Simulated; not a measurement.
# Na2MoO4 (Fd-3m): Mo_i (8-fold void), q = +4

One charge state (+4) of a self-interstitial in Na2MoO4 (Fd-3m), run in a cell of 56 host atoms with 1 Mo put in.

Main program and level: unnamed code; plane-wave PAW DFT, PBEsol; relaxation and single points of a defect supercell at fixed charge in a uniform background.

### 1. Set-up

The cell holds 57 atoms: 16 Na, 9 Mo and 32 O. Its edges and angles: a = 9.086 Å, b = 9.086 Å, c = 9.086 Å, α = 90.0°, β = 90.0°, γ = 90.0°. It derives from Na2MoO4 (space group Fd-3m). Nearest the centre at fractional (0.000, 1.000, 0.000): Mo57 at 0.00 Å, Na1 at 1.97 Å, Na15 at 1.97 Å, Na6 at 1.97 Å, Na12 at 1.97 Å, O46 at 2.16 Å, O41 at 2.16 Å, O55 at 2.16 Å. The cell carries charge +4.

Known beforehand: the electronic dielectric constant, 2.94, and the static one, 6.43, from a response run on this crystal (DFPT, PBEsol) at that run's own cell.

The cell's shortest repeat is 9.1 Å.

### 2. Relaxing the atoms, PBEsol

Each atom starts 0.05 Å or so off its site in a random direction: a symmetric start keeps its symmetry, and would miss off-centre moves and Jahn–Teller distortions. Forces are taken at one point at (¼, ¼, ¼). The cell holds 4 electrons fewer than the neutral one, with a uniform background that keeps it neutral on the whole.

A first try with fixed occupations did not converge (100 cycles in all, 67 s). This run has a Fermi–Dirac width of 0.01 eV.

File qp4.relax_smeared/input.yaml:

```yaml
crystal:
  lattice:
    - [9.08573038, 0.0, 0.0]
    - [0.0, 9.08573038, 0.0]
    - [0.0, 0.0, 9.08573038]
  atoms:
    - { symbol: Na, position: [0.125, 0.125, 0.125] }
    - { symbol: Na, position: [0.125, 0.625, 0.625] }
    - { symbol: Na, position: [0.625, 0.125, 0.625] }
    - { symbol: Na, position: [0.625, 0.625, 0.125] }
    - { symbol: Na, position: [0.125, 0.375, 0.375] }
    - { symbol: Na, position: [0.125, 0.875, 0.875] }
    - { symbol: Na, position: [0.625, 0.375, 0.875] }
    - { symbol: Na, position: [0.625, 0.875, 0.375] }
    - { symbol: Na, position: [0.375, 0.375, 0.125] }
    - { symbol: Na, position: [0.375, 0.875, 0.625] }
    - { symbol: Na, position: [0.875, 0.375, 0.625] }
    - { symbol: Na, position: [0.875, 0.875, 0.125] }
    - { symbol: Na, position: [0.375, 0.125, 0.375] }
    - { symbol: Na, position: [0.375, 0.625, 0.875] }
    - { symbol: Na, position: [0.875, 0.125, 0.875] }
    - { symbol: Na, position: [0.875, 0.625, 0.375] }
    - { symbol: Mo, position: [0.0, 0.0, 0.5] }
    - { symbol: Mo, position: [0.0, 0.5, 0.0] }
    - { symbol: Mo, position: [0.5, 0.0, 0.0] }
    - { symbol: Mo, position: [0.5, 0.5, 0.5] }
    - { symbol: Mo, position: [0.25, 0.25, 0.75] }
    - { symbol: Mo, position: [0.25, 0.75, 0.25] }
    - { symbol: Mo, position: [0.75, 0.25, 0.25] }
    - { symbol: Mo, position: [0.75, 0.75, 0.75] }
    - { symbol: O, position: [0.36275759, 0.36275759, 0.86275759] }
    - { symbol: O, position: [0.36275759, 0.86275759, 0.36275759] }
    - { symbol: O, position: [0.86275759, 0.36275759, 0.36275759] }
    - { symbol: O, position: [0.86275759, 0.86275759, 0.86275759] }
    - { symbol: O, position: [0.38724241, 0.11275759, 0.11275759] }
    - { symbol: O, position: [0.38724241, 0.61275759, 0.61275759] }
    - { symbol: O, position: [0.88724241, 0.11275759, 0.61275759] }
    - { symbol: O, position: [0.88724241, 0.61275759, 0.11275759] }
    - { symbol: O, position: [0.11275759, 0.11275759, 0.38724241] }
    - { symbol: O, position: [0.11275759, 0.61275759, 0.88724241] }
    - { symbol: O, position: [0.61275759, 0.11275759, 0.88724241] }
    - { symbol: O, position: [0.61275759, 0.61275759, 0.38724241] }
    - { symbol: O, position: [0.11275759, 0.38724241, 0.11275759] }
    - { symbol: O, position: [0.11275759, 0.88724241, 0.61275759] }
    - { symbol: O, position: [0.61275759, 0.38724241, 0.61275759] }
    - { symbol: O, position: [0.61275759, 0.88724241, 0.11275759] }
    - { symbol: O, position: [0.13724241, 0.13724241, 0.86275759] }
    - { symbol: O, position: [0.13724241, 0.63724241, 0.36275759] }
    - { symbol: O, position: [0.63724241, 0.13724241, 0.36275759] }
    - { symbol: O, position: [0.63724241, 0.63724241, 0.86275759] }
    - { symbol: O, position: [0.13724241, 0.36275759, 0.63724241] }
    - { symbol: O, position: [0.13724241, 0.86275759, 0.13724241] }
    - { symbol: O, position: [0.63724241, 0.36275759, 0.13724241] }
    - { symbol: O, position: [0.63724241, 0.86275759, 0.63724241] }
    - { symbol: O, position: [0.38724241, 0.38724241, 0.38724241] }
    - { symbol: O, position: [0.38724241, 0.88724241, 0.88724241] }
    - { symbol: O, position: [0.88724241, 0.38724241, 0.88724241] }
    - { symbol: O, position: [0.88724241, 0.88724241, 0.38724241] }
    - { symbol: O, position: [0.36275759, 0.13724241, 0.63724241] }
    - { symbol: O, position: [0.36275759, 0.63724241, 0.13724241] }
    - { symbol: O, position: [0.86275759, 0.13724241, 0.13724241] }
    - { symbol: O, position: [0.86275759, 0.63724241, 0.63724241] }
  supercell: [1, 1, 1]
  defects: [{ interstitial: { symbol: Mo, position: [0.0, 1.0, 0.0] } }]
total_charge: 4
basis:
  ecutwfc: 420
  xc_grid: 2
hamiltonian:
  xc: pbesol
kpoints:
  mp_grid: { grid: [1, 1, 1], shift: [0.25, 0.25, 0.25] }
scf:
  occupations: { method: fermi_dirac, width: 0.01 }
  max_iter: 100
output:
  forces: true
  charged_corrections: { epsilon: 2.94, static_epsilon: 6.43 }
relax:
  f_tol: 0.02
  max_steps: 80
  random_displacement: { amplitude: 0.05, seed: 2123 }
checkpoint:
  write: "../qp4.relax_smeared.run"
  compress: false
  write_wavefunctions: true
  write_every: 100000
```

The run is started by

```sh
dft run input.yaml --threads 4 --pin off --max-ram 7536MiB --backend cpu --events-out ev --progress --plain --runs-dir out
```

Numbers of over 12 decimals in the logs are rounded to 6 here.

What it wrote:

```text
[... repeated set-up lines and file paths are left out, and long positions are rounded to six places ...]
Engine: dft, aarch64-unknown-linux-gnu
Pseudopotentials: kind: paw
Pseudopotential: Na, paw, valence charge 9, recommended cutoff 420 eV (normal), Na.paw
Pseudopotential: Mo, paw, valence charge 14, recommended cutoff 420 eV (normal), Mo.paw
Pseudopotential: O, paw, valence charge 6, recommended cutoff 420 eV (normal), O.paw
Functional definition: PBEsol
  exchange = pbesol_x
  correlation = pbesol_c
Crystal: 57 atoms, lattice volume = 750.032 Å³
Basis set: ecut = 420 eV, 14771 PW (Γ), exchange–correlation on 128×128×128 points (8 copies of the dense FFT grid, shifted against one another)
Bands: 286, of which v1, the nominal top of the filled ones, is band 229 counted from 1 (228 counted from 0)
Symmetry: 1 space group operations
k-points: 1
Non-local potential: Na, projectors of the file, l = 0: 3, l = 1: 2, l = 2: 1
Non-local potential: Mo, projectors of the file, l = 0: 3, l = 1: 2, l = 2: 2, l = 3: 1
Non-local potential: O, projectors of the file, l = 0: 2, l = 1: 2, l = 2: 1
PAW form: soft (Blöchl's): semilocal exchange-correlation on the pseudo side does not see the compensation charge
PAW frozen core: Na, regenerated for the run's functional, and the local potential with it (the file was generated under x = pbe(κ = 0.804, μ = 0.219515), c = pbe(β = 0.066725))
PAW frozen core: Mo, regenerated for the run's functional, and the local potential with it (the file was generated under x = pbe(κ = 0.804, μ = 0.219515), c = pbe(β = 0.066725))
PAW frozen core: O, regenerated for the run's functional, and the local potential with it (the file was generated under x = pbe(κ = 0.804, μ = 0.219515), c = pbe(β = 0.066725))
PAW one-centre angular grid: Na, 110 points (default); XC on 64 Gauss nodes
PAW one-centre angular grid: Mo, 590 points (default); XC on 64 Gauss nodes
PAW one-centre angular grid: O, 110 points (default); XC on 64 Gauss nodes
Initial density: superposition of atomic densities (neutral atoms scaled as one to the charged cell's electrons: chi_scale 0, normalization atom), corrected by the library's trained network
Initial wavefunctions: pseudopotential atomic-orbital guess
Functional: x = pbesol(κ = 0.804, μ = 0.123457), c = pbesol(β = 0.046)
SCF iter   1: F=—  HF=-85684.157977 eV  |F-HF|=—  |Δ(HF+E_count)|=         —  Δρ=2.69e-2  dr2=1.06e1  ethr=1.77e-3  ⟨swp⟩=6.0  Hψ=997  notcnv=0  defer=36
preconditioner: auto → LDOS  [insulator: Δε(μ)=0.043 eV  Ē_g=15.518 eV  σ=0.010 eV  W_gap=0.79  n_scr=202 (ndim 8)  ℏωp=25.5 eV  f_vac=0.047  D(μ)=38.04/eV (n_scr^D=364)  ε∞_Penn≈3.7  β→1.0]
SCF iter   2: F=—  HF=-85686.015141 eV  |F-HF|=—  |Δ(HF+E_count)|=    1.86e0  Δρ=4.69e-2  dr2=2.23e1  ethr=1.77e-3  ⟨swp⟩=3.0  Hψ=574  notcnv=0  defer=47
SCF iter   3: F=—  HF=-85683.376519 eV  |F-HF|=—  |Δ(HF+E_count)|=    2.64e0  Δρ=3.66e-2  dr2=2.09e1  ethr=1.77e-3  ⟨swp⟩=2.0  Hψ=541  notcnv=0  defer=47
SCF iter   4: F=—  HF=-85682.336777 eV  |F-HF|=—  |Δ(HF+E_count)|=    1.04e0  Δρ=2.06e-2  dr2=3.81e0  ethr=1.77e-3  ⟨swp⟩=2.0  Hψ=326  notcnv=0  defer=47
SCF iter   5: F=—  HF=-85682.071797 eV  |F-HF|=—  |Δ(HF+E_count)|=   2.65e-1  Δρ=1.42e-2  dr2=1.65e0  ethr=8.33e-4  ⟨swp⟩=2.0  Hψ=332  notcnv=0  defer=47
SCF iter   6: F=—  HF=-85682.008730 eV  |F-HF|=—  |Δ(HF+E_count)|=   6.31e-2  Δρ=2.55e-2  dr2=8.88e0  ethr=3.60e-4  ⟨swp⟩=2.0  Hψ=242  notcnv=0  defer=47  recentre
SCF iter   7: F=—  HF=-85681.972095 eV  |F-HF|=—  |Δ(HF+E_count)|=   3.66e-2  Δρ=1.12e-2  dr2=1.45e0  ethr=3.60e-4  ⟨swp⟩=2.0  Hψ=253  notcnv=0  defer=47
SCF iter   8: F=—  HF=-85681.937731 eV  |F-HF|=—  |Δ(HF+E_count)|=   3.44e-2  Δρ=1.52e-2  dr2=3.58e0  ethr=3.16e-4  ⟨swp⟩=1.0  Hψ=329  notcnv=0  defer=47  recentre
SCF iter   9: F=—  HF=-85681.939182 eV  |F-HF|=—  |Δ(HF+E_count)|=   1.45e-3  Δρ=8.27e-3  dr2=1.13e0  ethr=3.16e-4  ⟨swp⟩=2.0  Hψ=242  notcnv=0  defer=47
SCF iter  10: F=—  HF=-85681.897808 eV  |F-HF|=—  |Δ(HF+E_count)|=   4.14e-2  Δρ=5.05e-3  dr2=1.98e-1  ethr=2.46e-4  ⟨swp⟩=1.0  Hψ=239  notcnv=0  defer=47
SCF iter  11: F=—  HF=-85681.889854 eV  |F-HF|=—  |Δ(HF+E_count)|=   7.95e-3  Δρ=5.57e-3  dr2=4.56e-1  ethr=4.32e-5  ⟨swp⟩=2.0  Hψ=242  notcnv=0  defer=47  recentre
SCF iter  12: F=—  HF=-85681.896546 eV  |F-HF|=—  |Δ(HF+E_count)|=   6.69e-3  Δρ=5.01e-3  dr2=3.70e-1  ethr=4.32e-5  ⟨swp⟩=1.0  Hψ=329  notcnv=0  defer=47
SCF iter  13: F=—  HF=-85681.883664 eV  |F-HF|=—  |Δ(HF+E_count)|=   1.29e-2  Δρ=2.40e-3  dr2=7.25e-2  ethr=4.32e-5  ⟨swp⟩=1.0  Hψ=239  notcnv=0  defer=47
SCF iter  14: F=—  HF=-85681.884640 eV  |F-HF|=—  |Δ(HF+E_count)|=   9.76e-4  Δρ=4.24e-3  dr2=3.11e-1  ethr=1.58e-5  ⟨swp⟩=2.0  Hψ=250  notcnv=0  defer=47  recentre
SCF iter  15: F=—  HF=-85681.881680 eV  |F-HF|=—  |Δ(HF+E_count)|=   2.96e-3  Δρ=1.08e-3  dr2=1.42e-2  ethr=1.58e-5  ⟨swp⟩=2.0  Hψ=240  notcnv=0  defer=47
SCF iter  16: F=—  HF=-85681.881268 eV  |F-HF|=—  |Δ(HF+E_count)|=   4.12e-4  Δρ=4.49e-4  dr2=2.18e-3  ethr=3.11e-6  ⟨swp⟩=1.0  Hψ=239  notcnv=0  defer=47
SCF iter  17: F=—  HF=-85681.888726 eV  |F-HF|=—  |Δ(HF+E_count)|=   7.46e-3  Δρ=6.80e-4  dr2=7.94e-3  ethr=4.75e-7  ⟨swp⟩=2.0  Hψ=278  notcnv=0  defer=47
SCF iter  18: F=—  HF=-85681.888655 eV  |F-HF|=—  |Δ(HF+E_count)|=   7.16e-5  Δρ=2.92e-4  dr2=5.47e-4  ethr=4.75e-7  ⟨swp⟩=1.0  Hψ=239  notcnv=0  defer=47
SCF iter  19: F=—  HF=-85681.888636 eV  |F-HF|=—  |Δ(HF+E_count)|=   1.87e-5  Δρ=1.77e-4  dr2=1.48e-4  ethr=1.20e-7  ⟨swp⟩=1.0  Hψ=239  notcnv=0  defer=47
SCF iter  20: F=—  HF=-85681.888632 eV  |F-HF|=—  |Δ(HF+E_count)|=   3.99e-6  Δρ=8.35e-5  dr2=9.16e-5  ethr=3.22e-8  ⟨swp⟩=1.0  Hψ=239  notcnv=0  defer=47
SCF iter  21: F=—  HF=-85681.888634 eV  |F-HF|=—  |Δ(HF+E_count)|=   2.19e-6  Δρ=8.39e-5  dr2=4.86e-5  ethr=2.00e-8  ⟨swp⟩=1.0  Hψ=239  notcnv=0  defer=47
SCF iter  22: F=—  HF=-85681.888634 eV  |F-HF|=—  |Δ(HF+E_count)|=   1.87e-7  Δρ=3.53e-5  dr2=1.03e-5  ethr=1.06e-8  ⟨swp⟩=1.0  Hψ=239  notcnv=0  defer=47
SCF iter  23: F=-85681.888631 eV  HF=-85681.888635 eV  |F-HF|=4.59e-6  |Δ(HF+E_count)|=   9.07e-7  Δρ=2.22e-5  dr2=6.16e-6  ethr=2.18e-9  ⟨swp⟩=3.0  Hψ=722  notcnv=0
SCF 1 converged in 23 iterations: F = -85681.888631 eV  dr2 = 6.16e-6
  greatest PAW one-centre occupation: 1.007 electrons in one spin orbital (limit 2), on the Na atom at site 0 (counted from 0), in its partial waves of l = 1
relax step   1: F+E_penalty+E_count = -85681.88863077 eV  Δ(F+E_penalty+E_count) = +0.000e0 eV  max|allowed force component| = 5.958e0 eV/Å  Δτ_max = 0.0000 Å  (23 SCF iters, dr2 threshold 1.00e-5 eV, accepted)
[... the SCF cycles and remarks between the steps are left out from here to the last step ...]
relax step   2: F+E_penalty+E_count = -85689.35321302 eV  Δ(F+E_penalty+E_count) = -7.465e0 eV  max|allowed force component| = 3.027e0 eV/Å  Δτ_max = 0.1949 Å  (13 SCF iters, dr2 threshold 1.00e-4 eV, accepted)
relax step   3: F+E_penalty+E_count = -85693.63899756 eV  Δ(F+E_penalty+E_count) = -4.286e0 eV  max|allowed force component| = 1.424e0 eV/Å  Δτ_max = 0.1949 Å  (24 SCF iters, dr2 threshold 1.00e-4 eV, accepted)
relax step   4: F+E_penalty+E_count = -85694.88209063 eV  Δ(F+E_penalty+E_count) = -1.243e0 eV  max|allowed force component| = 4.346e-1 eV/Å  Δτ_max = 0.2000 Å  (20 SCF iters, dr2 threshold 1.00e-4 eV, accepted)
relax step   5: F+E_penalty+E_count = -85695.00826418 eV  Δ(F+E_penalty+E_count) = -1.262e-1 eV  max|allowed force component| = 4.493e-1 eV/Å  Δτ_max = 0.2000 Å  (28 SCF iters, dr2 threshold 1.76e-5 eV, accepted)
relax step   6: F+E_penalty+E_count = -85694.91107363 eV  Δ(F+E_penalty+E_count) = +9.719e-2 eV  max|allowed force component| = 6.379e-1 eV/Å  Δτ_max = 0.1734 Å  (35 SCF iters, dr2 threshold 1.88e-5 eV, rejected (line search))
relax step   7: F+E_penalty+E_count = -85695.08920124 eV  Δ(F+E_penalty+E_count) = -8.094e-2 eV  max|allowed force component| = 8.170e-2 eV/Å  Δτ_max = 0.0867 Å  (43 SCF iters, accepted)
relax step   8: F+E_penalty+E_count = -85695.09522463 eV  Δ(F+E_penalty+E_count) = -6.023e-3 eV  max|allowed force component| = 1.664e-2 eV/Å  Δτ_max = 0.0410 Å  (39 SCF iters, dr2 threshold 4.17e-7 eV, accepted)
iter 1 solved again at ethr=1.65e-10 eV; its pass at ethr=3.10e-3 eV (dr2=7.56e-7 eV) is discarded
SCF iter   1: F=—  HF=-85695.097203 eV  |F-HF|=—  |Δ(HF+E_count)|=         —  Δρ=1.37e-5  dr2=7.65e-7  ethr=1.65e-10  ⟨swp⟩=2.0  Hψ=953  notcnv=0  defer=50
SCF iter   2: F=—  HF=-85695.095224 eV  |F-HF|=—  |Δ(HF+E_count)|=   1.98e-3  Δρ=1.93e-5  dr2=1.86e-6  ethr=1.65e-10  ⟨swp⟩=3.0  Hψ=621  notcnv=0  defer=50
SCF iter   3: F=—  HF=-85695.095225 eV  |F-HF|=—  |Δ(HF+E_count)|=   1.03e-6  Δρ=6.58e-5  dr2=1.50e-5  ethr=1.65e-10  ⟨swp⟩=2.0  Hψ=462  notcnv=0  defer=50  recentre
SCF iter   4: F=—  HF=-85695.095225 eV  |F-HF|=—  |Δ(HF+E_count)|=   4.81e-7  Δρ=1.46e-5  dr2=9.55e-7  ethr=1.65e-10  ⟨swp⟩=2.0  Hψ=462  notcnv=0  defer=50
SCF iter   5: F=—  HF=-85695.095225 eV  |F-HF|=—  |Δ(HF+E_count)|=   1.40e-7  Δρ=6.83e-6  dr2=4.10e-7  ethr=1.65e-10  ⟨swp⟩=1.0  Hψ=236  notcnv=0  defer=50
SCF iter   6: F=—  HF=-85695.095225 eV  |F-HF|=—  |Δ(HF+E_count)|=   1.69e-7  Δρ=5.36e-6  dr2=3.51e-7  ethr=8.94e-11  ⟨swp⟩=2.0  Hψ=311  notcnv=0  defer=50
SCF iter   7: F=—  HF=-85695.095225 eV  |F-HF|=—  |Δ(HF+E_count)|=   1.30e-7  Δρ=1.50e-5  dr2=9.72e-7  ethr=7.66e-11  ⟨swp⟩=2.0  Hψ=328  notcnv=0  defer=50  recentre
SCF iter   8: F=—  HF=-85695.095225 eV  |F-HF|=—  |Δ(HF+E_count)|=   2.04e-7  Δρ=1.13e-5  dr2=5.85e-7  ethr=7.66e-11  ⟨swp⟩=2.0  Hψ=238  notcnv=0  defer=50
SCF iter   9: F=—  HF=-85695.095224 eV  |F-HF|=—  |Δ(HF+E_count)|=   3.77e-7  Δρ=9.70e-6  dr2=3.53e-7  ethr=7.66e-11  ⟨swp⟩=2.0  Hψ=237  notcnv=0  defer=50
SCF iter  10: F=—  HF=-85695.095225 eV  |F-HF|=—  |Δ(HF+E_count)|=   6.58e-7  Δρ=3.22e-6  dr2=1.24e-7  ethr=7.66e-11  ⟨swp⟩=2.0  Hψ=447  notcnv=0  defer=50
SCF iter  11: F=-85695.095225 eV  HF=-85695.095225 eV  |F-HF|=4.55e-8  |Δ(HF+E_count)|=   1.58e-8  Δρ=3.04e-6  dr2=7.67e-8  ethr=2.18e-11  ⟨swp⟩=2.0  Hψ=717  notcnv=0
SCF 9 converged in 11 iterations: F = -85695.095225 eV  dr2 = 7.67e-8
relax step   9: F+E_penalty+E_count = -85695.09522487 eV  Δ(F+E_penalty+E_count) = -2.437e-7 eV  max|allowed force component| = 1.660e-2 eV/Å  Δτ_max = 0.0000 Å  (11 SCF iters, accepted)
NSCF: frozen V_eff on 1 k-points
the band table was solved once a step of the walk had ended and its energy, with any forces and stress, was formed, with the checks that follow a solve (1034 applications of the Hamiltonian). They found nothing against the state; [...]
SCF converged after 11 iterations
Free energy (F): -85695.095225 eV
Harris-Foulkes:  -85695.095225 eV  (|F-HF|=4.55e-8)
Internal energy: -85695.067499 eV  (E = F + TS)
E sigma→0 (E₀):  -85695.081362 eV
Entropy (-TS):   -0.027726 eV (-0.486 meV/atom)
Fermi energy:    7.199495 eV
--- Per-component energies (eV) ---
  E_band       = -5643.694427
  E_kinetic    = 11418.832727
  E_local      = -42818.274013  (includes V_loc(G=0)·N_el)
  E_nonlocal   = 4681.155277
  E_hartree    = 14950.950158
  E_xc         = -4539.195698
  E_vxc        = -5777.179323  (∫ρ·V_xc dr)
  E_paw        = -37206.991971  (= ΣΔE_a)
  E_vpaw       = -3050.207974  (= ΣTr[D̂ρ^β])
  E_aug_tail   = 0.078741  (compensation charges beyond the density's cutoff)
  E_ewald      = -32185.510729
  E_core_change = 3.888007  (= ΣΔE_core)
  E_smearing   = -0.027726  (= −TS)
  E_closure    = -0.000000  (closes the sum)
  E_deformation_potential = 58.258277  (in the stress; not in F)
  Σ components = -85695.095225   (vs F -85695.095225, Δ=0.00e0)
--- Forces (eV/Å), atoms counted from 1 ---
  atom   1  Na    -0.00125089    -0.00129960    -0.00695492
  atom   2  Na    -0.00169307    -0.00006879     0.00053278
  [... 3 atoms left out ...]
  atom   6  Na    -0.00028591     0.00658267     0.00156726
  [... 5 atoms left out ...]
  atom  12  Na    -0.00589784    -0.00562703     0.00603875
  [... 2 atoms left out ...]
  atom  15  Na     0.00808367    -0.00326466     0.00398629
  [... 12 atoms left out ...]
  atom  28  O     -0.00160893     0.00135742     0.00668063
  [... 8 atoms left out ...]
  atom  37  O      0.00336339     0.00131325    -0.00147403
  [... 3 atoms left out ...]
  atom  41  O     -0.00019159     0.00001179     0.00267561
  [... 4 atoms left out ...]
  atom  46  O      0.00048663    -0.00465839     0.00546540
  [... 8 atoms left out ...]
  atom  55  O     -0.00332896    -0.00106261     0.00395808
  [... 1 atom left out ...]
  atom  57  Mo    -0.00239108     0.00264116    -0.01659788
  max |Σ_I F_I| component: 1.28e-4 eV/Å
--- Charged-cell corrections in eV (Makov–Payne, q = +4.000 e, ε = 6.430) ---
  F (periodic)     = -85695.095225  (uncorrected; the corrections below are reported, never added to it)
  E_corr1          = +5.594688  (monopole, q²α_M/2εL)
  F Makov-Payne    = -85689.500537  (F + E_corr1; no measured alignment; for a localised charge, not one spread in a band: unchecked)
  no potential alignment in this run, which stands beside a crystal: run the host's input off dft write-host-input, and read the two finished runs by dft place-levels (neither reads a slab, a wire or a sheet, whose cell leaves a vacuum)
--- Band table (eV) ---
  k-point 0: bands = ["-55.8714", "-55.8699", "-55.8643", "-55.8636", [... 278 left out ...] "14.0192", "14.0235", "14.5064", "14.6659"]
--- Relaxed structure (9 steps of the walk, 8 accepted, 0 SCFs on fresh bases) ---
  F+E_penalty+E_count = -85695.09522487 eV   max|allowed force component| = 1.660e-2 eV/Å
  atoms:
    - { symbol: Na, position: [0.165905, 0.166985, 0.172684] }
    - { symbol: Na, position: [0.129598, 0.617845, 0.617112] }
    [... 3 atoms left out ...]
    - { symbol: Na, position: [0.166720, 0.827603, 0.833380] }
    [... 5 atoms left out ...]
    - { symbol: Na, position: [0.832118, 0.833358, 0.168133] }
    [... 2 atoms left out ...]
    - { symbol: Na, position: [0.826851, 0.167735, 0.833708] }
    [... 12 atoms left out ...]
    - { symbol: O, position: [0.881577, 0.882218, 0.882226] }
    [... 8 atoms left out ...]
    - { symbol: O, position: [0.112550, 0.389555, 0.115577] }
    [... 3 atoms left out ...]
    - { symbol: O, position: [0.118781, 0.119634, 0.880731] }
    [... 4 atoms left out ...]
    - { symbol: O, position: [0.117108, 0.882507, 0.117913] }
    [... 8 atoms left out ...]
    - { symbol: O, position: [0.881858, 0.117805, 0.117759] }
    [... 1 atom left out ...]
    - { symbol: Mo, position: [0.000974, 0.001498, -0.001879] }
```

The job ended after 4 min (4 threads of Arm Neoverse V1, shared host; peak memory 1.5 GiB; 15 min of CPU time).

The steps of the relaxation:

| step | energy less that of the first step (eV) | largest force component (eV/Å) |
| --- | --- | --- |
| 1 | 0.0000 | 5.9582 |
| 2 | -7.4646 | 3.0266 |
| 3 | -11.7504 | 1.4242 |
| 4 | -12.9935 | 0.4346 |
| 5 | -13.1196 | 0.4493 |
| 6 | -13.0224 | 0.6379 |
| 7 | -13.2006 | 0.0817 |
| 8 | -13.2066 | 0.0166 |
| 9 | -13.2066 | 0.0166 |

Relaxation step 6 was tried and not accepted.

The atoms that moved most (Å, from the sites as typed, ahead of the random displacement, the mean shift of all atoms taken out):

| atom | dx | dy | dz | length |
| --- | --- | --- | --- | --- |
| Na6 | 0.387 | -0.431 | -0.382 | 0.694 |
| Na15 | -0.430 | 0.388 | -0.379 | 0.692 |
| Na1 | 0.379 | 0.381 | 0.429 | 0.688 |
| Na12 | -0.382 | -0.379 | 0.388 | 0.663 |
| O55 | 0.181 | -0.177 | -0.181 | 0.311 |
| O46 | -0.175 | 0.179 | -0.180 | 0.308 |
| O28 | 0.179 | 0.177 | 0.173 | 0.305 |
| O41 | -0.160 | -0.160 | 0.159 | 0.277 |

The largest force component ends at 0.0166 eV/Å, within the tolerance of 0.02 eV/Å. The energy fell by 13.21 eV, counted from the randomly displaced start.

Neighbours of Mo57 at the end:

| atom | distance (Å) |
| --- | --- |
| O41 | 1.853 |
| O28 | 1.860 |
| O46 | 1.862 |
| O55 | 1.863 |
| Na6 | 2.647 |
| Na15 | 2.649 |
| Na1 | 2.650 |
| Na12 | 2.660 |

(Part 1 of 2 ends here.)

[Logs are printed without paths, hosts, clocks, repeated set-up lines and the standing remarks that a program may print on its own settings, such as how far it seeks lower states.]

[Hosts, paths, dates, database ids (printed as entryN), source tags and the programs' standing remarks are cut or masked in the printed files.]

[A defect's name tells the site on which it was built; relaxed atoms can leave that site.]

[For some hosts the program warned that the k-mesh of the response run may be too coarse for force constants and the static dielectric constant; such warnings are not shown here.]
